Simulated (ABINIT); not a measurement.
A series of runs on SnS2 (I-42d).

```xyz
6
Lattice="-2.9632 2.9632 4.9111 2.9632 -2.9632 4.9111 2.9632 2.9632 -4.9111" Properties=species:S:1:pos:R:3 pbc="T T T"
Sn    0.0000    2.9632    2.4556
Sn    0.0000    0.0000    0.0000
S     1.5128    1.4816    6.1389
S     4.4449    1.4504   -1.2278
S     1.4504    1.4816    1.2278
S    -1.4816    1.5128    3.6833
```

The cell and positions are those that the Materials Project relaxed with its own functionals (PBE, PBE+U or r2SCAN), kept fixed. This is not the form that SnS2 usually takes at ambient conditions.

G0W0 on PBEsol (2×2×2 mesh, Godby-Needs plasmon pole), bands and screening cutoff raised together. Program: ABINIT 10.8.3.

```csv
run,1000 / bands,G0W0 gap (eV)
"459 bands, screening to 157 eV",2.179,3.094
"320 bands, screening to 120.8 eV",3.125,3.084
"156 bands, screening to 68.6 eV",6.41,3.057
"111 bands, screening to 50.3 eV",9.009,3.068
```

**Question.** Fit the values against 1000 / bands by a straight line and predict the withheld run, 220 bands, screening to 90.6 eV (1000 / bands = 4.545). How good is the prediction?

Least squares: the means are x = 5.181 and y = 3.076 eV; Σ(x − x̄)(y − ȳ) = -0.1245 and Σ(x − x̄)² = 29.41, so the slope is -0.004233.

G0W0: 3.098 −0.00423 x eV, with an r.m.s. residual of 0.008 eV. It predicts 3.078 eV; the run gave 3.076 eV, a miss of −0.002 eV, 5 % of the range of the series. The prediction is good.

With all rows in place the slope between neighbours lies between -0.01057 and +0.004233, so the series is no line and its intercept is not to be trusted.

Limits: not at the basis limit; no spin-orbit coupling; coarse k mesh.

Measured cost of this study's runs, whether or not they are used above (ABINIT, PBEsol, SnS2, 6 atoms, cutoff 38 Ha), all on 4 MPI ranks of Arm Neoverse V1, shared host:

| run | k-mesh | bands | screening cutoff | frequencies | wall time |
| --- | --- | --- | --- | --- | --- |
| SCF | 4×4×4 | – | – | – | 2.3 min |
| states at fixed density | 2×2×2 | 715 | – | – | 20 min |
| screening | 2×2×2 | 111 | 1.9 Ha | plasmon pole | 2.3 min |
| G0W0 self-energy | 2×2×2 | 111 | 1.9 Ha | plasmon pole | 61 s |
| screening | 2×2×2 | 156 | 2.5 Ha | plasmon pole | 3 min |
| G0W0 self-energy | 2×2×2 | 156 | 2.5 Ha | plasmon pole | 77 s |
| screening | 2×2×2 | 220 | 3.3 Ha | plasmon pole | 4.7 min |
| G0W0 self-energy | 2×2×2 | 220 | 3.3 Ha | plasmon pole | 89 s |
| screening | 2×2×2 | 320 | 4.4 Ha | plasmon pole | 8 min |
| G0W0 self-energy | 2×2×2 | 320 | 4.4 Ha | plasmon pole | 2.6 min |
| screening | 2×2×2 | 459 | 5.8 Ha | plasmon pole | 13 min |
| G0W0 self-energy | 2×2×2 | 459 | 5.8 Ha | plasmon pole | 5.7 min |

Each time is that of one step. Some steps read the files of earlier runs, which need not all be listed here.

[Paths, hosts, dates, memory and timing lines, banners, echoed tables and standing remarks are left out of the program output.]

[Logs are printed without paths, hosts, clocks, repeated set-up lines and the standing remarks that a program may print on its own settings, such as how far it seeks lower states.]

[Runs of the session that timed out or met a known fault of the program may be left out.]

[Hosts, paths, dates, database ids (printed as entryN), source tags and the programs' standing remarks are cut or masked in the printed files.]

[G0W0 gaps are taken among the corrected bands and points alone; a level outside them can change the order at an edge.]

[Where the unnamed code stands beside ABINIT at settings called matched, ABINIT's density can come from a denser mesh and the files from another edition; pairs whose starting gaps differed by over 0.03 eV were left out, so agreement reads better than it is.]
